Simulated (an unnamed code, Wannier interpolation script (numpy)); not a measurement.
**CuPt: Hall response under strain**

How sensitive is the Hall response of CuPt to the lattice?

Program: the unnamed code. Level of theory: PBE, plane waves, spinors with spin–orbit coupling; Wannier interpolation. Results are calculated unless marked as measured.

### Step 1. Starting point

Symmetry: R-3m, No. 166, trigonal system. The conventional cell has a = 2.725 Å, b = 2.725 Å, c = 12.733 Å, α = 90.00°, β = 90.00°, γ = 120.00°. Nearest to Cu lie 6 Pt at 2.64 Å and 6 Cu at 2.72 Å. Nearest to Pt lie 6 Cu at 2.64 Å and 6 Pt at 2.72 Å. Farther neighbours are not listed.

Coordinates:

```cif
data_structure
_symmetry_space_group_name_H-M 'P 1'
_symmetry_Int_Tables_number 1
_cell_length_a 4.5266
_cell_length_b 4.5266
_cell_length_c 4.5266
_cell_angle_alpha 35.030
_cell_angle_beta 35.030
_cell_angle_gamma 35.030
_cell_volume 27.29
loop_
_atom_site_label
_atom_site_type_symbol
_atom_site_fract_x
_atom_site_fract_y
_atom_site_fract_z
_atom_site_occupancy
Cu1 Cu 0.00000 0.00000 0.00000 1
Pt2 Pt 0.50000 0.50000 0.50000 1
```

The cell is taken from the Materials Project. The cell comes from a database of computed structures and need not be a phase that has been made.

### Step 2. Self-consistent run, the unnamed code

Without spin–orbit coupling the spin Hall conductivity of a non-magnetic crystal vanishes, so the run uses two-component states. It also sets the energy scale for the windows of the Wannier step. A path through the zone is solved too, as a test for the model.

File input.yaml:

```yaml
crystal:
  lattice:
    - [1.3622969706, 0.7865225227, 4.24445499]
    - [-1.3622969706, 0.7865225227, 4.24445499]
    - [0.0, -1.5730450453, 4.24445499]
  atoms:
    - { symbol: Cu, position: [0.0, 0.0, 0.0] }
    - { symbol: Pt, position: [0.5, 0.5, 0.5] }
kpoints:
  mp_grid: { grid: [9, 9, 9] }
  band_path:
    path:
      - [0.0, 0.0, 0.0]
      - [0.5, 0.5, 0.5]
      - [0.8104411507, 0.1895588493, 0.5]
      - [0.5, -0.1895588494, 0.1895588493]
      - [0.5, 0.0, 0.0]
      - [0.0, 0.0, 0.0]
    npoints: 15
scf:
  occupations: { method: fermi_dirac, width: 0.05 }
  n_extra_bands: 17
  max_iter: 120
hamiltonian:
  xc: pbe
magnetization:
  noncollinear: true
  spin_orbit: true
output:
  write_bands: true
  eigenvalues: true
checkpoint:
  write: ck
```

Command:

```console
$ dft run input.yaml --threads 2 --pin off --max-ram 5120MiB --backend cpu --events-out ev --progress --plain --runs-dir out
```

Numbers of over 12 decimals in the logs are rounded to 6 here.

The program printed:

```text
[...]
k-point 0: bands = [... 33 lower, 18.3752, 19.4245, 19.4245, 19.8202, 19.8202, 19.9315, 19.9315, 25.9242, ... 13 higher]
  k-point 1: bands = [... 33 lower, 18.2755, 18.3986, 18.3986, 19.5610, 19.5610, 21.6875, 21.6875, 26.0483, ... 13 higher]
  k-point 2: bands = [... 33 lower, 18.1303, 18.6224, 18.6224, 19.2760, 19.2760, 23.4133, 23.4133, 26.7657, ... 13 higher]
  k-point 84: bands = [... 33 lower, 18.0001, 18.1686, 18.1686, 18.9628, 18.9628, 19.4978, 19.4978, 32.8240, ... 13 higher]
[key lines of the parts left out:]
SCF converged after 11 iterations
Magnetization: |M| = 0.0000 μB,  M = (+0.0000, +0.0000, +0.0000) μB
Free energy (F): -19183.505660 eV
Fermi energy:    20.091702 eV
```

Run time: 17 s. Hardware: 2 threads of Arm Neoverse V2, shared host; peak memory 0.63 GiB; 34 s of CPU time.

This step gave:

```
Fermi energy : 20.09 eV
```

The run, held to time reversal, converged; its Fermi energy lies at 20.09 eV on this program's zero.

### Step 3. Wannier functions

The dense sums are done on a tight-binding model made from this coarse mesh. The frozen window covers the Fermi energy, where the model has to be best; the outer window reaches high to give the trial orbitals states to project on.

Trial orbitals: Cu 4s, Cu 4p, Cu 3d, Pt 6s, Pt 6p and Pt 5d (36 spinor functions). The windows are counted from the Fermi energy of the run before: outer to 43.6 eV above it, frozen to 3.0 eV.

input.yaml, the sections that differ from step 2:

```yaml
kpoints:
  mp_grid: { grid: [9, 9, 9] }
checkpoint:
  read: ck
output:
  wannier:
    kmesh: [6, 6, 6]
    projections:
      - { species: Cu, l: s, shell: 4 }
      - { species: Cu, l: p, shell: 4 }
      - { species: Cu, l: d, shell: 3 }
      - { species: Pt, l: s, shell: 6 }
      - { species: Pt, l: p, shell: 6 }
      - { species: Pt, l: d, shell: 5 }
    seedname: w
    disentanglement: { window: [10.15, 63.66], frozen_window: [10.15, 23.09] }
# crystal, scf, hamiltonian, magnetization: as in step 2
```

The program printed:

```text
[...]
Cu: the file doesn't list 4p, so it is added from the neutral free atom; the dataset's partial waves leave at most 7.2e-4 of an orbital's norm unspanned inside its sphere
Pt: the file doesn't list 6p, so it is added from the neutral free atom; the dataset's partial waves leave at most 1.5e-2 of an orbital's norm unspanned inside its sphere
[...]
k-point 0: bands = [... 33 lower, 18.3752, 19.4245, 19.4245, 19.8202, 19.8202, 19.9315, 19.9315, 25.9242, ... 13 higher]
  k-point 1: bands = [... 33 lower, 18.2755, 18.3986, 18.3986, 19.5610, 19.5610, 21.6875, 21.6875, 26.0483, ... 13 higher]
  k-point 2: bands = [... 33 lower, 18.1303, 18.6225, 18.6225, 19.2760, 19.2760, 23.4133, 23.4133, 26.7657, ... 13 higher]
  k-point 84: bands = [... 33 lower, 18.0001, 18.1686, 18.1686, 18.9628, 18.9628, 19.4978, 19.4978, 32.8240, ... 13 higher]
[key lines of the parts left out:]
SCF converged after 3 iterations
Magnetization: |M| = 0.0000 μB,  M = (+0.0000, +0.0000, +0.0000) μB
Free energy (F): -19183.505660 eV
Fermi energy:    20.091708 eV
```

Run time: 58 s. Hardware: 2 threads; peak memory 1.5 GiB.

The run wrote the overlaps, projections and energies for the next step.

### Step 4. Berry-phase sums

Now the model is summed over the zone. Several meshes show the convergence; the finer ones use the symmetry of the state to skip equivalent points.

A script picks the subspace from the projections, lowers the spread by a short descent, and takes spin and orbital operators from the orthonormalised projections. Pairs of states closer than 0.02 eV are damped in the spin and orbital sums (the key broadening serves the optics alone). Meshes are rounded to multiples of the Wannier mesh, and the results are averaged over the point group, which imposes its zeros and equalities. The tops of the windows are set anew from the energies on the Wannier mesh. 

File berry.in:

```
seed = w
model = projections
fermi_energy = 20.09170
temperature = 100
threads = 2
electrons = 21
meshes = 12 12 12  30 30 30  48 48 48
reduce_mesh = true
outer_window = 10.15 62.25
frozen_window = 10.15 23.09
subspace_iterations = 15
spread_steps = 150
start = atomic
broadening = 0.05
bands_file = bands.tsv
path = 0 0 0  0.5 0.5 0.5  0.81044115 0.18955885 0.5  0.5 -0.18955885 0.18955885  0.5 -0 0  0 0 0
check_window = 1.5
```

Command:

```console
$ python berry.py berry.in
```

The program printed:

```text
Wannier interpolation of Berry-phase quantities

 bands 86, functions 36, k-points 216 (6 6 6), neighbours 8
 states in the outer window: 62 to 68; frozen: 20 to 24
 subspace: Omega_I = 23.8957 A^2 after 15 iterations; least singular value of the projections 6.27e-02; spread descent 69 steps; share on the trial orbitals 0.9922
 total spread 38.9964 A^2
   n      centre (A)                     spread (A^2)
   1    0.0000    0.0000    0.0000     1.3277
   2    0.0000    0.0000    0.0000     1.3277
   3    0.0000    0.0000    0.0000     1.6537
   4    0.0000    0.0000    0.0000     1.6537
   5    0.0000    0.0000    0.0000     1.5456
   6    0.0000    0.0000    0.0000     1.5456
[...]
sums are averaged over 24 operations of the point group (12 with time reversal)
 Fermi level of the model for 21 electrons at 100 K: 20.0875 eV (-4 meV from the typed one)

 bands on the path within 1.5 eV of the Fermi level: miss against the run's own, r.m.s. 5.4 meV, largest 44 meV (688 levels)
 model ready after 37 s

 anomalous Hall conductivity at the Fermi level (S/cm)
   mesh            T = 0: yz          zx          xy    |  T: yz          zx          xy       seconds   points summed
   12   12   12          0.0         0.0         0.0  |         0.0         0.0         0.0       2.7      1728
   30   30   30          0.0         0.0         0.0  |         0.0         0.0         0.0       6.0      4104
   48   48   48          0.0         0.0         0.0  |         0.0         0.0         0.0      19.0     14040
 mesh 12 12 12: spin Hall z:xy x:yz y:zx     858.3     909.4     774.4; orbital    1382.7   -2040.9    -878.1; Nernst   0.000   0.000   0.000
 mesh 30 30 30: spin Hall z:xy x:yz y:zx    1257.1     908.0     775.3; orbital    2182.5   -2174.7    -715.2; Nernst   0.000   0.000   0.000
 mesh 48 48 48: spin Hall z:xy x:yz y:zx    1112.8     923.1     773.9; orbital    1929.4   -2167.5    -777.9; Nernst   0.000   0.000   0.000
 largest part removed by the averaging on the shifted mesh 12 12 12 (noise of model and mesh): ahc 0, shc 51, ohc 216

 at the Fermi level, T = 100 K: states below 21.022, density of states 0.924 /eV a cell
[...]
plasma energies xx yy zz (eV):    7.839    7.839    3.924
[...]
spin Hall conductivity ((hbar/e) S/cm); rows current, columns field
   x       -19.8        0.0        0.0
             0.0       19.8      923.1
             0.0     -773.9        0.0
   y         0.0       19.8     -923.1
            19.8        0.0        0.0
           773.9        0.0        0.0
   z         0.0     1112.8        0.0
         -1112.8        0.0        0.0
             0.0        0.0        0.0
 orbital (atom-centred) Hall conductivity ((hbar/e) S/cm); rows current, columns field
   x       305.0        0.0        0.0
             0.0     -305.0    -2167.5
             0.0      777.9        0.0
   y         0.0     -305.0     2167.5
          -305.0        0.0        0.0
          -777.9        0.0        0.0
   z         0.0     1929.4        0.0
         -1929.4        0.0        0.0
             0.0        0.0        0.0
[...]
done after 65 s
```

Wall time 65 s (2 threads); peak memory 0.98 GiB; 94 s of CPU time.

The model follows the run's bands within 1.5 eV of the Fermi energy to 5.4 meV r.m.s. and 44 meV at worst, inside the 50 and 400 meV that were set as limits.

On the meshes from coarse to fine the spin Hall component z:xy at 100 K reads 858, 1257 and 1113 (hbar/e) S/cm. The last step changes it by about 13 %, so the sum is not converged.

T = 100 K, mesh [48, 48, 48]. Table of spin Hall conductivity by shift of the Fermi energy, zero at the neutral filling; values in (hbar/e) S/cm:

| shift of the Fermi energy (eV) | z:xy | x:yz | y:zx |
| --- | --- | --- | --- |
| -1.50 | 782 | -64.5 | -109 |
| -1.40 | 385 | -180 | -104 |
| -1.35 | 277 | -135 | -56.7 |
| -1.25 | 9.2 | 97.3 | 121 |
| -1.20 | -51.4 | 293 | 249 |
| -1.10 | 29.5 | 569 | 411 |
| -1.00 | 308 | 838 | 611 |
| -0.95 | 396 | 908 | 654 |
| -0.85 | 525 | 1002 | 705 |
| -0.75 | 694 | 1073 | 783 |
| -0.70 | 760 | 1054 | 802 |
| -0.60 | 953 | 1061 | 905 |
| -0.55 | 1040 | 1060 | 926 |
| -0.45 | 1159 | 1000 | 912 |
| -0.35 | 1165 | 975 | 898 |
| -0.30 | 1190 | 964 | 891 |
| -0.20 | 1220 | 920 | 822 |
| -0.10 | 1068 | 911 | 777 |
| -0.05 | 1065 | 914 | 774 |
| 0.00 | 1113 | 923 | 774 |
| 0.05 | 1129 | 927 | 774 |
| 0.10 | 1122 | 930 | 779 |
| 0.20 | 1208 | 945 | 804 |
| 0.30 | 1367 | 970 | 828 |
| 0.35 | 1514 | 968 | 823 |
| 0.45 | 1406 | 917 | 791 |
| 0.55 | 1192 | 827 | 734 |
| 0.60 | 962 | 770 | 694 |
| 0.70 | 722 | 697 | 638 |
| 0.75 | 590 | 663 | 611 |
| 0.85 | 443 | 598 | 555 |
| 0.95 | 376 | 545 | 504 |
| 1.00 | 367 | 519 | 480 |
| 1.10 | 348 | 465 | 428 |
| 1.20 | 337 | 417 | 381 |
| 1.25 | 335 | 397 | 362 |
| 1.35 | 336 | 358 | 322 |
| 1.40 | 334 | 338 | 303 |
| 1.50 | 330 | 294 | 260 |

### Step 5. The state with spin–orbit coupling, the unnamed code

The cell is changed (axial strain +0.080, counted from the unstrained cell), and the chain is run anew.

The cell differs from the one that the last finished run ended in (a 4.527 → 4.827 Å, b 4.527 → 4.827 Å, c 4.527 → 4.827 Å, α 35.0 → 31.5°, β 35.0 → 31.5°, γ 35.0 → 31.5°).

input.yaml, the sections that differ from step 3:

```yaml
crystal:
  lattice:
    - [1.31087087, 0.75683165, 4.58401139]
    - [-1.31087087, 0.75683165, 4.58401139]
    - [0.0, -1.5136633, 4.58401139]
  atoms:
    - { symbol: Cu, position: [0.0, 0.0, 0.0] }
    - { symbol: Pt, position: [0.5, 0.5, 0.5] }
kpoints:
  mp_grid: { grid: [9, 9, 9] }
  band_path:
    path:
      - [0.0, 0.0, 0.0]
      - [0.5, 0.5, 0.5]
      - [0.8151607806, 0.1848392194, 0.5]
      - [0.4999999999, -0.1848392193, 0.1848392193]
      - [0.5, 1.0e-10, 0.0]
      - [0.0, 0.0, 0.0]
    npoints: 15
output:
  write_bands: true
  eigenvalues: true
checkpoint:
  write: ck
# scf, hamiltonian, magnetization: as in step 3
```

Command:

```console
$ dft run input.yaml --threads 2 --pin off --max-ram 5120MiB --backend cpu --events-out ev --progress --plain --runs-dir out
```

The program printed:

```text
[...]
Crystal: 2 atoms, lattice volume = 27.287 Å³
Basis set: ecut = 420 eV, 549 PW (Γ), FFT grids on a1−a3, a2−a3, a3
Bands: 54, of which v1, the nominal top of the filled ones, is band 37 counted from 1 (36 counted from 0)
Symmetry: 12 space group operations + 12 with time reversal
[...]
k-points: 85 of 729
[...]
k-point 0: bands = [... 33 lower, 18.3233, 18.8547, 18.8547, 19.3891, 19.3891, 20.0320, 20.0320, 24.1505, ... 13 higher]
  k-point 1: bands = [... 33 lower, 18.2064, 18.3208, 18.3208, 19.5778, 19.5778, 21.2146, 21.2146, 24.2917, ... 13 higher]
  k-point 2: bands = [... 33 lower, 17.9786, 18.5159, 18.5159, 19.3258, 19.3258, 22.6984, 22.6984, 25.1768, ... 13 higher]
  k-point 84: bands = [... 33 lower, 18.1864, 18.2975, 18.2975, 19.1831, 19.1831, 19.7333, 19.7333, 30.5200, ... 13 higher]
[key lines of the parts left out:]
SCF converged after 10 iterations
Magnetization: |M| = 0.0000 μB,  M = (+0.0000, +0.0000, +0.0000) μB
Free energy (F): -19183.362798 eV
Fermi energy:    20.071161 eV
```

Wall time 17 s (2 threads); peak memory 0.64 GiB; 33 s of CPU time.

Read from the output:

| Property | Result |
| --- | --- |
| Fermi energy | 20.07 eV |

The run, held to time reversal, converged; its Fermi energy lies at 20.07 eV on this program's zero.

### Step 6. The Wannier set

The Wannier step is made anew for this run.

Trial orbitals: Cu 4s, Cu 4p, Cu 3d, Pt 6s, Pt 6p and Pt 5d (36 spinor functions). The windows are counted from the Fermi energy of the run before: outer to 43.6 eV above it, frozen to 3.0 eV.

input.yaml, the sections that differ from step 5:

```yaml
kpoints:
  mp_grid: { grid: [9, 9, 9] }
checkpoint:
  read: ck
output:
  wannier:
    kmesh: [6, 6, 6]
    projections:
      - { species: Cu, l: s, shell: 4 }
      - { species: Cu, l: p, shell: 4 }
      - { species: Cu, l: d, shell: 3 }
      - { species: Pt, l: s, shell: 6 }
      - { species: Pt, l: p, shell: 6 }
      - { species: Pt, l: d, shell: 5 }
    seedname: w
    disentanglement: { window: [10.08, 63.64], frozen_window: [10.08, 23.07] }
# crystal, scf, hamiltonian, magnetization: as in step 5
```

The program printed:

```text
[...]
Crystal: 2 atoms, lattice volume = 27.287 Å³
Basis set: ecut = 420 eV, 549 PW (Γ), FFT grids on a1−a3, a2−a3, a3
Bands: 54, of which v1, the nominal top of the filled ones, is band 37 counted from 1 (36 counted from 0)
Symmetry: 12 space group operations + 12 with time reversal
[...]
k-points: 85 of 729
[...]
k-point 0: bands = [... 33 lower, 18.3234, 18.8547, 18.8547, 19.3892, 19.3892, 20.0321, 20.0321, 24.1505, ... 13 higher]
  k-point 1: bands = [... 33 lower, 18.2066, 18.3209, 18.3209, 19.5780, 19.5780, 21.2147, 21.2147, 24.2917, ... 13 higher]
  k-point 2: bands = [... 33 lower, 17.9787, 18.5160, 18.5160, 19.3260, 19.3260, 22.6985, 22.6985, 25.1769, ... 13 higher]
  k-point 84: bands = [... 33 lower, 18.1865, 18.2976, 18.2976, 19.1832, 19.1832, 19.7334, 19.7334, 30.5201, ... 13 higher]
[key lines of the parts left out:]
SCF converged after 3 iterations
Magnetization: |M| = 0.0000 μB,  M = (+0.0000, +0.0000, +0.0000) μB
Free energy (F): -19183.362798 eV
Fermi energy:    20.071293 eV
```

Run time: 58 s. Hardware: 2 threads; peak memory 1.5 GiB.

The run wrote the overlaps, projections and energies for the next step.

### Step 7. Interpolation on dense meshes

The script again builds its own model from the overlaps and sums it.

File berry.in:

```
seed = w
model = projections
fermi_energy = 20.07116
temperature = 100
threads = 2
electrons = 21
meshes = 12 12 12  30 30 30  48 48 48
reduce_mesh = true
outer_window = 10.08 63.03
frozen_window = 10.08 23.07
subspace_iterations = 15
spread_steps = 150
start = atomic
broadening = 0.1
bands_file = bands.tsv
path = 0 0 0  0.5 0.5 0.5  0.81516078 0.18483922 0.5  0.5 -0.18483922 0.18483922  0.5 1e-10 -0  0 0 0
check_window = 1.5
```

Command:

```console
$ python berry.py berry.in
```

The program printed:

```text
Wannier interpolation of Berry-phase quantities

 bands 88, functions 36, k-points 216 (6 6 6), neighbours 8
 states in the outer window: 62 to 70; frozen: 20 to 24
 subspace: Omega_I = 23.5847 A^2 after 15 iterations; least singular value of the projections 6.02e-02; spread descent 63 steps; share on the trial orbitals 0.9921
 total spread 38.6108 A^2
   n      centre (A)                     spread (A^2)
   1    0.0000    0.0000    0.0000     1.3199
   2    0.0000    0.0000    0.0000     1.3199
   3    0.0000    0.0000    0.0000     1.5573
   4    0.0000    0.0000    0.0000     1.5573
   5    0.0000    0.0000    0.0000     1.5253
   6    0.0000    0.0000    0.0000     1.5253
[...]
sums are averaged over 24 operations of the point group (12 with time reversal)
 Fermi level of the model for 21 electrons at 100 K: 20.1344 eV (+63 meV from the typed one)

 bands on the path within 1.5 eV of the Fermi level: miss against the run's own, r.m.s. 3.5 meV, largest 25 meV (660 levels)
 model ready after 35 s

 anomalous Hall conductivity at the Fermi level (S/cm)
   mesh            T = 0: yz          zx          xy    |  T: yz          zx          xy       seconds   points summed
   12   12   12          0.0         0.0         0.0  |         0.0         0.0         0.0       2.6      1728
   30   30   30          0.0         0.0         0.0  |         0.0         0.0         0.0       5.9      4104
   48   48   48          0.0         0.0         0.0  |         0.0         0.0         0.0      18.0     14040
 mesh 12 12 12: spin Hall z:xy x:yz y:zx     741.8     996.7     891.3; orbital    2509.0   -1806.5    -376.3; Nernst   0.000   0.000   0.000
 mesh 30 30 30: spin Hall z:xy x:yz y:zx     724.1     928.0     828.8; orbital    2430.0   -1757.8    -442.2; Nernst   0.000   0.000   0.000
 mesh 48 48 48: spin Hall z:xy x:yz y:zx     778.0     939.8     834.6; orbital    2631.6   -1761.4    -407.8; Nernst   0.000   0.000   0.000
 largest part removed by the averaging on the shifted mesh 12 12 12 (noise of model and mesh): ahc 0, shc 69, ohc 178

 at the Fermi level, T = 100 K: states below 20.977, density of states 0.684 /eV a cell
[...]
plasma energies xx yy zz (eV):    6.178    6.178    5.262
[...]
spin Hall conductivity ((hbar/e) S/cm); rows current, columns field
   x        12.1        0.0        0.0
             0.0      -12.1      939.8
             0.0     -834.6        0.0
   y         0.0      -12.1     -939.8
           -12.1        0.0        0.0
           834.6        0.0        0.0
   z         0.0      778.0        0.0
          -778.0        0.0        0.0
             0.0        0.0        0.0
 orbital (atom-centred) Hall conductivity ((hbar/e) S/cm); rows current, columns field
   x       307.5        0.0        0.0
             0.0     -307.5    -1761.4
             0.0      407.8        0.0
   y         0.0     -307.5     1761.4
          -307.5        0.0        0.0
          -407.8        0.0        0.0
   z         0.0     2631.6        0.0
         -2631.6        0.0        0.0
             0.0        0.0        0.0
[...]
done after 62 s
```

It took 62 s on 2 threads; peak memory 1 GiB.

Counting electrons on the dense mesh moves the Fermi energy by +63 meV from the typed one; the mesh and smearing of the self-consistent run and the miss of the model all enter. All sums of the script use the moved value.

The model follows the run's bands within 1.5 eV of the Fermi energy to 3.5 meV r.m.s. and 25 meV at worst, inside the 50 and 400 meV that were set as limits.

On the meshes from coarse to fine the spin Hall component z:xy at 100 K reads 742, 724 and 778 (hbar/e) S/cm. The last step changes it by about 7 %.

(Part 1 of 2 ends here.)

[Logs and program files are shortened in this print: banners, set-up blocks, solver, clock and traceback lines can be left out without a mark of their own.]

[Logs are printed without paths, hosts, clocks, repeated set-up lines and the standing remarks that a program may print on its own settings, such as how far it seeks lower states.]

[Hosts, paths, dates, database ids (printed as entryN), source tags and the programs' standing remarks are cut or masked in the printed files.]

[Where a cell is said to come from a database of computed structures, the database is the Materials Project.]

[Lattice constants of own cells that a recipe calls measured were typed without a cited source.]
